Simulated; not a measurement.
**From response functions to U, by hand: EuZn2As2**

Given the printed responses of EuZn2As2, obtain U by hand and check it against the program.

Main program and level: unnamed code; PBE, U by linear response; plane waves, U on orthogonalised atomic orbitals unless named otherwise, collinear spin, no spin–orbit coupling.

**1. Starting point**

Symmetry: P-3m1, No. 164, trigonal system. The conventional cell has a = 4.207 Å, b = 4.207 Å, c = 7.088 Å, α = 90.00°, β = 90.00°, γ = 120.00°. Nearest to Eu lie 6 As at 3.08 Å. Nearest to Zn lie 4 As at 2.53 to 2.59 Å. Nearest to As lie 4 Zn at 2.53 to 2.59 Å and 3 Eu at 3.08 Å. Farther neighbours are not listed.

The cell comes from a database of computed structures, and need not be the one that the compound takes in experiment.

**2. The response run**

input.yaml reads:

```yaml
crystal:
  lattice:
    - [4.207007071, 0.0, 0.0]
    - [-2.103503536, 3.643374997, 0.0]
    - [0.0, 0.0, 7.087597453]
  atoms:
    - { symbol: Eu, position: [0.0, 0.0, 0.0], spin: 7.6 }
    - { symbol: Zn, position: [0.666666667, 0.333333333, 0.36750673] }
    - { symbol: Zn, position: [0.333333333, 0.666666667, 0.63249327] }
    - { symbol: As, position: [0.666666667, 0.333333333, 0.73305313] }
    - { symbol: As, position: [0.333333333, 0.666666667, 0.26694687] }
magnetization:
  spin_polarized: true
kpoints:
  mp_grid: { grid: [8, 8, 4] }
hamiltonian:
  xc: pbe
  hubbard:
    sites: [{ species: Eu, l: f, u_eff: linear-response }]
    projectors: ortho-atomic
    lr: { qmesh: [2, 2, 1] }
scf:
  occupations: { method: fermi_dirac, width: 0.1 }
output:
  eigenvalues: true
```

Launch:

```
$ dft run input.yaml --threads 4 --pin off --max-ram 8192MiB --backend cpu --events-out ev --progress --plain --runs-dir out
```

Numbers of over 12 decimals in the logs are rounded to 6 here.

Log:

```text
Engine: dft, aarch64-unknown-linux-gnu
Pseudopotentials: kind: paw
Pseudopotential: Eu, paw, valence charge 17, recommended cutoff 420 eV (normal), Eu.paw
Pseudopotential: Zn, paw, valence charge 12, recommended cutoff 420 eV (normal), Zn.paw
Pseudopotential: As, paw, valence charge 15, recommended cutoff 420 eV (normal), As.paw
Functional definition: PBE
  parameter kappa = 0.804
[...]
k-point 1 ↑: bands = [... 32 lower, 8.2457, 8.3187, 9.0995, 9.0995, 9.3572, 10.3047, 10.3047, 10.7757, ... 8 higher]
  k-point 2 ↑: bands = [... 32 lower, 8.2468, 8.3188, 8.4121, 9.4480, 9.4480, 9.8157, 9.8157, 10.7111, ... 8 higher]
  k-point 34 ↓: bands = [... 32 lower, 12.3951, 12.8536, 14.2032, 14.7961, 15.4201, 15.5657, 16.3907, 16.6632, ... 8 higher]
Occupation matrices written to <dir>
[key lines of the parts left out:]
SCF converged after 20 iterations
Magnetization: 6.9951 μB (38.9975 up, 32.0025 down)
Free energy (F): -25119.879807 eV
Fermi energy:    10.644690 eV
```

Run time: 98 s. Hardware: 4 threads of Arm Neoverse V2, shared host; peak memory 1.7 GiB; 6.2 min of CPU time.

The cell holds one Eu shell, so at each wavevector the bare response χ₀ and the screened one χ are single numbers (electrons per eV of shift):

| q (fractions) | weight | χ₀ | χ |
| --- | --- | --- | --- |
| 0 0 0 | 0.25 | -0.3703 | -0.1082 |
| 0 -0.5 0 | 0.75 | -0.9323 | -0.1195 |

**3. U from the wavevectors**

In the supercell that the mesh stands for, the matrices χ₀ and χ are diagonal in q. The on-site element of χ₀⁻¹ − χ⁻¹ is then the weighted mean of 1/χ₀(q) − 1/χ(q):

| q | 1/χ₀ | 1/χ | difference (eV) | × weight |
| --- | --- | --- | --- | --- |
| 0 0 0 | -2.701 | -9.242 | 6.542 | 1.635 |
| 0 -0.5 0 | -1.073 | -8.368 | 7.296 | 5.472 |

The sum is U = 7.11 eV.

**4. Results**

```yaml
u_by_hand: 7.11 eV
the_program_s_plain_matrix_element: 7.10 eV
the_u_that_it_reports: 7.23 eV
```

The hand sum gives 7.11 eV against the program's plain element of 7.10 eV; it reports 7.23 eV, after a correction for the finite mesh. The point q = 0 alone, where all images are shifted together, would give 6.54 eV. Inverting the averaged responses instead, 1/⟨χ₀⟩ − 1/⟨χ⟩ = 7.31 eV, leaves out how a shift on one site moves its neighbours. U belongs to the state on which the response was measured and to the projectors (ortho-atomic); the state printed in the log is the closing SCF at the computed U.

[Logs and program files are shortened in this print: banners, set-up blocks, solver, clock and traceback lines can be left out without a mark of their own.]

[Logs are printed without paths, hosts, clocks, repeated set-up lines and the standing remarks that a program may print on its own settings, such as how far it seeks lower states.]

[Hosts, paths, dates, database ids (printed as entryN), source tags and the programs' standing remarks are cut or masked in the printed files.]

[Where a cell is said to come from a database of computed structures, the database is the Materials Project.]
